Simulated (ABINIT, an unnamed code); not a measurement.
# SnS2 (P6_3mc): bands and cutoff in G0W0 with ABINIT

Aim: raise bands and screening cutoff together for SnS2 (P6_3mc) and follow gap and time.

Calculated with ABINIT 10.8.3; PBEsol and many-body steps on it, plane waves.

## 1. Set-up

Symmetry: P6_3mc, No. 186, hexagonal system. The conventional cell has a = 3.676 Å, b = 3.676 Å, c = 12.339 Å, α = 90.00°, β = 90.00°, γ = 120.00°. Nearest to Sn lie 6 S at 2.58 Å. Nearest to S lie 3 Sn at 2.58 Å. Nearest to S lie 3 Sn at 2.58 Å. Farther neighbours and most contacts between anions are not listed.

The cell and positions are those that the Materials Project relaxed with its own functionals (PBE, PBE+U or r2SCAN), kept fixed. This is not the form that SnS2 usually takes at ambient conditions.

## 2. Empty states on the mesh, 3×3×1 mesh, 765 bands

This step: ABINIT 10.8.3; DFT, PBEsol, plane waves, norm-conserving pseudopotentials.

The sums over transitions need many empty states on a uniform mesh; this step solves for them.

Contents of run.abi:

```
acell 3*1.0 Angstrom
rprim 
  3.675846880480 -0.000000000020 0.000000000000
  -1.837923440222 3.183376778928 0.000000000000
  0.000000000000 0.000000000000 12.338948620000
ntypat 2
znucl 50 16
natom 6
typat 1 1 2 2 2 2
xred 
  0.333333333333 0.666666666667 0.625000000000
  0.666666666667 0.333333333333 0.125000000000
  0.666666666667 0.333333333333 0.743404120000
  0.333333333333 0.666666666667 0.243404120000
  0.000000000000 0.000000000000 0.006587810000
  0.000000000000 0.000000000000 0.506587810000
pp_dirpath "pseudos"
pseudos "Sn.upf, S.upf"
ecut 38
ngkpt 3 3 1
nshiftk 1
shiftk 0 0 0
kptopt 1
chksymbreak 0
iscf -2
irdden 1
istwfk *1
nband 765
nbdbuf 68
tolwfr 1e-09
nstep 60
prtvol 0
indata_prefix "in"
outdata_prefix "out"
tmpdata_prefix "tmp"
```

Command:

```sh
$ OMP_NUM_THREADS=1 mpirun -n 8 abinit run.abi > log
```

Numbers of over 12 decimals in the logs are rounded to 6 here.

Log:

```text
.Version 10.8.3 of ABINIT. v10.8.2 released Aug 2026.

 Symmetries : space group P6_3 m c (#186); Bravais hP (primitive hexag.)
[... echo of the input left out ...]
== DATASET  1 ==================================================================
-   mpi_nproc: 8, omp_nthreads: 1 (-1 if OMP is not activated)
-    --> not optimal distribution: autoparal keyword recommended in input file <--

--- !DatasetInfo
iteration_state: {dtset: 1, }
dimensions: {natom: 6, nkpt: 3, mband: 765, nsppol: 1, nspinor: 1, nspden: 1, mpw: 11033, }
cutoff_energies: {ecut:  38.0, pawecutdg:  -1.0, }
[...]
5.99765    5.99765    6.01516    6.04463    6.04467    6.06159    6.06168    6.06377
   6.06707    6.07010    6.07033    6.08284    6.08356    6.11671    6.12254    6.12330
   6.13023    6.13439    6.14501    6.15600    6.16878
 prteigrs : prtvol=0 or 1, do not print more k-points.

== END DATASET(S) ==============================================================
================================================================================

 -outvars: echo values of variables after computation  --------
            nband         765
             nkpt           3
          spgroup         186
 [... the other variables as echoed above ...]

 Calculation completed.
```

Run time: 27 min. Hardware: 8 MPI ranks of Arm Neoverse N1, shared host; peak memory 1.3 GiB; 3.6 h of CPU time.

Numbers from this step:

```
gap                                                           : 1.901 eV
k of the valence top                                          : 0, 0, 0
k of the conduction bottom                                    : 0.3333, 0, 0
least direct gap                                              : 1.958 eV
k points computed                                             : 3
lowest point of the top converged band, above the valence top : 150.3094 eV
```

On this mesh the gap is 1.901 eV.

The density comes from a self-consistent run that is not shown.

## 3. Screening, 3×3×1 mesh, 116 bands, screening to 76.2 eV

The RPA dielectric matrix is built and inverted for each q.

This step: RPA screening on PBEsol, plane waves, norm-conserving pseudopotentials.

Changes to run.abi since step 2:

```diff
@@ -24,10 +24,11 @@
 chksymbreak 0
-iscf -2
-irdden 1
 istwfk *1
-nband 765
-nbdbuf 68
-tolwfr 1e-09
-nstep 60
-prtvol 0
+occopt 1
+irdwfk 1
+optdriver 3
+nband 116
+ecuteps 2.8
+inclvkb 2
+awtr 1
+symchi 1
 indata_prefix "in"
```

Log:

```text
.Version 10.8.3 of ABINIT. v10.8.2 released Aug 2026.

 Symmetries : space group P6_3 m c (#186); Bravais hP (primitive hexag.)
[... echo of the input left out ...]
== DATASET  1 ==================================================================
-   mpi_nproc: 8, omp_nthreads: 1 (-1 if OMP is not activated)

--- !DatasetInfo
iteration_state: {dtset: 1, }
dimensions: {natom: 6, nkpt: 3, mband: 116, nsppol: 1, nspinor: 1, nspden: 1, mpw: 11033, }
cutoff_energies: {ecut:  38.0, pawecutdg:  -1.0, }
electrons: {nelect:   6.80000000E+01, charge:   0.00000000E+00, occopt:   1.00000000E+00, tsmear:   1.00000000E-02, }

 SCREENING: Calculation of the susceptibility and dielectric matrices

 Based on a program developped by R.W. Godby, V. Olevano, G. Onida, and L. Reining.
 Incorporated in ABINIT by V. Olevano, G.-M. Rignanese, and M. Torrent.
.Using double precision arithmetic ; gwpc =  8

[... cell and pseudopotentials left out ...]
--------------------------------------------------------------------------------

 ==== K-mesh for the wavefunctions ====
 Number of points in the irreducible wedge :     3
[... list of points left out ...]
 Together with 12 symmetry operations and time-reversal symmetry
 yields     9 points in the full Brillouin Zone.

 ==== Q-mesh for the screening function ====
 Number of points in the irreducible wedge :     3
[... list of points left out ...]
 Together with 12 symmetry operations and time-reversal symmetry
 yields     9 points in the full Brillouin Zone.

 setmesh: FFT mesh size selected  =    24x   24x   90
          total number of points  =        51840

 vcoul_init : cutoff-mode = AUXILIARY_FUNCTION
 q-points for optical limit:   1
     1)      0.000010    0.000020    0.000030

- screening: taking advantage of time-reversal symmetry
- Maximum band index for partially occupied states nbvw = 34
- Remaining bands to be divided among processors   nbcw = 82
- Number of bands treated by each node ~10

 Number of electrons calculated from density =   68.0000; Expected =   68.0000
 average of density, n =  0.069789
 r_s =    1.5067
 omega_plasma =   25.4830 [eV]

 calculating chi0 at frequencies [eV] :
  1    0.000000E+00    0.000000E+00
  2    0.000000E+00    2.548296E+01

--------------------------------------------------------------------------------
  q-point number  1        q = ( 0.000000, 0.000000, 0.000000) [r.l.u.]
--------------------------------------------------------------------------------
[... chi0 elements left out ...]
 For q-point:  0.000010 0.000020 0.000030
  dielectric constant =  12.3385
  dielectric constant without local fields =  13.9086

  Average fulfillment of the sum rule on Im[epsilon] for q-point    1 :     46.85  [%]
[... wings left out ...]
  q-point number  2        q = ( 0.333333, 0.000000, 0.000000) [r.l.u.]
--------------------------------------------------------------------------------
[... chi0 elements left out ...]
  Average fulfillment of the sum rule on Im[epsilon] for q-point    2 :     45.10  [%]

 [... 1 further q-points ...]
```

The job ended after 38 s (8 MPI ranks; peak memory 2.2 GiB; 5.1 min of CPU time).

This step gave:

* ε∞ with local fields, on this mesh, along the program's q direction: 12.34
* the same without local fields: 13.91
* plasma frequency: 25.48 eV
* plane waves in the screening matrix: 227

Local fields lower ε∞ by 11 %. On a Γ-centred mesh this coarse the value itself is usually too large, while a short band sum pulls it down.

## 4. 116 bands, 76.2 eV

The self-energy is evaluated for the states that the input lists, and the levels follow from it, in one-shot runs by the linearised quasiparticle equation.

This step: G0W0 on PBEsol, plane waves, norm-conserving pseudopotentials.

Changes to run.abi since step 3:

```diff
@@ -27,8 +27,17 @@
 irdwfk 1
-optdriver 3
+optdriver 4
 nband 116
+gwcalctyp 0
+ecutsigx 38
+symsigma 1
+nkptgw 2
+kptgw 
+  0.0000000000 0.0000000000 0.0000000000
+  0.3333333333 0.0000000000 0.0000000000
+bdgw 
+  32 36
+  33 36
 ecuteps 2.8
-inclvkb 2
-awtr 1
-symchi 1
+irdscr 1
+ppmodel 1
 indata_prefix "in"
```

Log:

```text
.Version 10.8.3 of ABINIT. v10.8.2 released Aug 2026.

 Symmetries : space group P6_3 m c (#186); Bravais hP (primitive hexag.)
[... echo of the input left out ...]
== DATASET  1 ==================================================================
-   mpi_nproc: 8, omp_nthreads: 1 (-1 if OMP is not activated)

--- !DatasetInfo
iteration_state: {dtset: 1, }
dimensions: {natom: 6, nkpt: 3, mband: 116, nsppol: 1, nspinor: 1, nspden: 1, mpw: 11033, }
cutoff_energies: {ecut:  38.0, pawecutdg:  -1.0, }
electrons: {nelect:   6.80000000E+01, charge:   0.00000000E+00, occopt:   1.00000000E+00, tsmear:   1.00000000E-02, }

 SIGMA: Calculation of the GW corrections

 Based on a program developped by R.W. Godby, V. Olevano, G. Onida, and L. Reining.
 Incorporated in ABINIT by V. Olevano, G.-M. Rignanese, and M. Torrent.
.Using double precision arithmetic ; gwpc =  8

[... cell and pseudopotentials left out ...]
--------------------------------------------------------------------------------

 ==== K-mesh for the wavefunctions ====
 Number of points in the irreducible wedge :     3
[... list of points left out ...]
 Together with 12 symmetry operations and time-reversal symmetry
 yields     9 points in the full Brillouin Zone.

 ==== Q-mesh for screening function ====
 Number of points in the irreducible wedge :     3
[... list of points left out ...]
 Together with 12 symmetry operations and time-reversal symmetry
 yields     9 points in the full Brillouin Zone.

 vcoul_init : cutoff-mode = AUXILIARY_FUNCTION
 q-points for optical limit:   1
     1)      0.000010    0.000020    0.000030
 setmesh: FFT mesh size selected  =    45x   45x  144
          total number of points  =       291600

 Number of electrons calculated from density =   68.0000; Expected =   68.0000
 average of density, n =  0.069789
 r_s =    1.5067
 omega_plasma =   25.4830 [eV]

 === KS Band Gaps ===
  >>>> For spin  1
   Minimum direct gap =   1.9581 [eV], located at k-point      :   0.0000  0.0000  0.0000
   Fundamental gap    =   1.9007 [eV], Top of valence bands at :   0.0000  0.0000  0.0000
                                       Bottom of conduction at :   0.3333  0.0000  0.0000
 SIGMA fundamental parameters:
 PLASMON POLE MODEL  1
 number of plane-waves for SigmaX                11033
 number of plane-waves for SigmaC and W            227
 number of plane-waves for wavefunctions         11033
 number of bands                                   116
 number of independent spin polarizations            1
 number of spinorial components                      1
 number of k-points in IBZ                           3
 number of q-points in IBZ                           3
 number of symmetry operations                      12
 number of k-points in BZ                            9
 number of q-points in BZ                            9
 number of frequencies for dSigma/dE                 9
 frequency step for dSigma/dE [eV]                0.25
 number of omega for Sigma on real axis              0
 max omega for Sigma on real axis  [eV]           0.00
 zcut for avoiding poles [eV]                     0.10

 EPSILON^-1 parameters (SCR file):
 dimension of the eps^-1 matrix on file            227
 dimension of the eps^-1 matrix used               227
 number of plane-waves for wavefunctions         11033
 number of bands                                   116
 number of q-points in IBZ                           3
 number of frequencies                               2
 number of real frequencies                          1
 number of imag frequencies                          1

 matrix elements of self-energy operator (all in [eV])

 Perturbative Calculation

--- !SelfEnergy_ee
iteration_state: {dtset: 1, }
kpoint     : [   0.000,    0.000,    0.000, ]
spin       : 1
KS_gap     :    1.958
QP_gap     :    3.070
Delta_QP_KS:    1.112
data: !SigmaeeData |
     Band     E0 <VxcDFT>   SigX SigC(E0)      Z dSigC/dE  Sig(E)    E-E0       E
       32   3.733 -13.600 -16.567   2.702   0.770  -0.298 -13.804  -0.204   3.530
       33   3.733 -13.600 -16.567   2.702   0.770  -0.298 -13.804  -0.204   3.530
       34   3.833 -13.191 -16.329   2.802   0.769  -0.300 -13.450  -0.259   3.574
       35   5.791 -12.841  -8.712  -3.059   0.798  -0.254 -11.987   0.853   6.644
       36   6.769 -13.733  -9.378  -3.125   0.791  -0.265 -12.760   0.972   7.741

--- !SelfEnergy_ee
iteration_state: {dtset: 1, }
kpoint     : [   0.333,    0.000,    0.000, ]
spin       : 1
KS_gap     :    1.982
QP_gap     :    3.055
Delta_QP_KS:    1.073
data: !SigmaeeData |
     Band     E0 <VxcDFT>   SigX SigC(E0)      Z dSigC/dE  Sig(E)    E-E0       E
       33   3.705 -13.124 -16.233   2.751   0.770  -0.299 -13.400  -0.275   3.430
       34   3.752 -13.474 -16.427   2.677   0.770  -0.299 -13.686  -0.213   3.539
       35   5.733 -12.635  -8.694  -2.857   0.794  -0.259 -11.774   0.861   6.594
       36   5.996 -12.763  -8.698  -2.942   0.794  -0.260 -11.872   0.891   6.887

== END DATASET(S) ==============================================================
================================================================================

 -outvars: echo values of variables after computation  --------
           etotal      0.0000000000E+00
            nband         116
             nkpt           3
          spgroup         186
 [... the other variables as echoed above ...]

 Calculation completed.
```

It took 13 s on 8 MPI ranks; peak memory 2.1 GiB; 1.7 min of CPU time.

Numbers from this step:

- G0W0 gap on the points computed: 3.020 eV
- starting gap on the mesh: 1.901 eV
- k of the valence top: 0, 0, 0
- k of the conduction bottom: 0.3333, 0, 0
- Z at the valence top: 0.769
- Z at the conduction bottom: 0.794
- least direct G0W0 gap on the computed points: 3.055 eV

The gap on the mesh goes from 1.90 eV to 3.02 eV, a correction of +1.12 eV.

## 5. Screening, 3×3×1 mesh, 304 bands, screening to 141.5 eV

This step: RPA screening on PBEsol, plane waves, norm-conserving pseudopotentials.

Changes to run.abi since step 4:

```diff
@@ -27,17 +27,8 @@
 irdwfk 1
-optdriver 4
-nband 116
-gwcalctyp 0
-ecutsigx 38
-symsigma 1
-nkptgw 2
-kptgw 
-  0.0000000000 0.0000000000 0.0000000000
-  0.3333333333 0.0000000000 0.0000000000
-bdgw 
-  32 36
-  33 36
-ecuteps 2.8
-irdscr 1
-ppmodel 1
+optdriver 3
+nband 304
+ecuteps 5.2
+inclvkb 2
+awtr 1
+symchi 1
 indata_prefix "in"
```

Log:

```text
.Version 10.8.3 of ABINIT. v10.8.2 released Aug 2026.

 Symmetries : space group P6_3 m c (#186); Bravais hP (primitive hexag.)
[... echo of the input left out ...]
== DATASET  1 ==================================================================
-   mpi_nproc: 8, omp_nthreads: 1 (-1 if OMP is not activated)

--- !DatasetInfo
iteration_state: {dtset: 1, }
dimensions: {natom: 6, nkpt: 3, mband: 304, nsppol: 1, nspinor: 1, nspden: 1, mpw: 11033, }
cutoff_energies: {ecut:  38.0, pawecutdg:  -1.0, }
electrons: {nelect:   6.80000000E+01, charge:   0.00000000E+00, occopt:   1.00000000E+00, tsmear:   1.00000000E-02, }

 SCREENING: Calculation of the susceptibility and dielectric matrices

 Based on a program developped by R.W. Godby, V. Olevano, G. Onida, and L. Reining.
 Incorporated in ABINIT by V. Olevano, G.-M. Rignanese, and M. Torrent.
.Using double precision arithmetic ; gwpc =  8

[... cell and pseudopotentials left out ...]
--------------------------------------------------------------------------------

 ==== K-mesh for the wavefunctions ====
 Number of points in the irreducible wedge :     3
[... list of points left out ...]
 Together with 12 symmetry operations and time-reversal symmetry
 yields     9 points in the full Brillouin Zone.

 ==== Q-mesh for the screening function ====
 Number of points in the irreducible wedge :     3
[... list of points left out ...]
 Together with 12 symmetry operations and time-reversal symmetry
 yields     9 points in the full Brillouin Zone.

 setmesh: FFT mesh size selected  =    24x   24x   90
          total number of points  =        51840

 vcoul_init : cutoff-mode = AUXILIARY_FUNCTION
 q-points for optical limit:   1
     1)      0.000010    0.000020    0.000030

- screening: taking advantage of time-reversal symmetry
- Maximum band index for partially occupied states nbvw = 34
- Remaining bands to be divided among processors   nbcw = 270
- Number of bands treated by each node ~33

 Number of electrons calculated from density =   68.0000; Expected =   68.0000
 average of density, n =  0.069789
 r_s =    1.5067
 omega_plasma =   25.4830 [eV]

 calculating chi0 at frequencies [eV] :
  1    0.000000E+00    0.000000E+00
  2    0.000000E+00    2.548296E+01

--------------------------------------------------------------------------------
  q-point number  1        q = ( 0.000000, 0.000000, 0.000000) [r.l.u.]
--------------------------------------------------------------------------------
[... chi0 elements left out ...]
 For q-point:  0.000010 0.000020 0.000030
  dielectric constant =  12.3486
  dielectric constant without local fields =  13.9419

  Average fulfillment of the sum rule on Im[epsilon] for q-point    1 :     73.71  [%]
[... wings left out ...]
  q-point number  2        q = ( 0.333333, 0.000000, 0.000000) [r.l.u.]
--------------------------------------------------------------------------------
[... chi0 elements left out ...]
  Average fulfillment of the sum rule on Im[epsilon] for q-point    2 :     72.39  [%]

 [... 1 further q-points ...]
```

It took 2.1 min on 8 MPI ranks; peak memory 2.8 GiB.

This step gave:

```
ε∞ with local fields, on this mesh, along the program's q direction : 12.35
the same without local fields                                       : 13.94
plasma frequency                                                    : 25.48 eV
plane waves in the screening matrix                                 : 575
```

[end of part 1 of 2]

[Paths, hosts, dates, memory and timing lines, banners, echoed tables and standing remarks are left out of the program output.]

[Logs are printed without paths, hosts, clocks, repeated set-up lines and the standing remarks that a program may print on its own settings, such as how far it seeks lower states.]

[Runs of the session that timed out or met a known fault of the program may be left out.]

[Hosts, paths, dates, database ids (printed as entryN), source tags and the programs' standing remarks are cut or masked in the printed files.]

[G0W0 gaps are taken among the corrected bands and points alone; a level outside them can change the order at an edge.]

[Where the unnamed code stands beside ABINIT at settings called matched, ABINIT's density can come from a denser mesh and the files from another edition; pairs whose starting gaps differed by over 0.03 eV were left out, so agreement reads better than it is.]
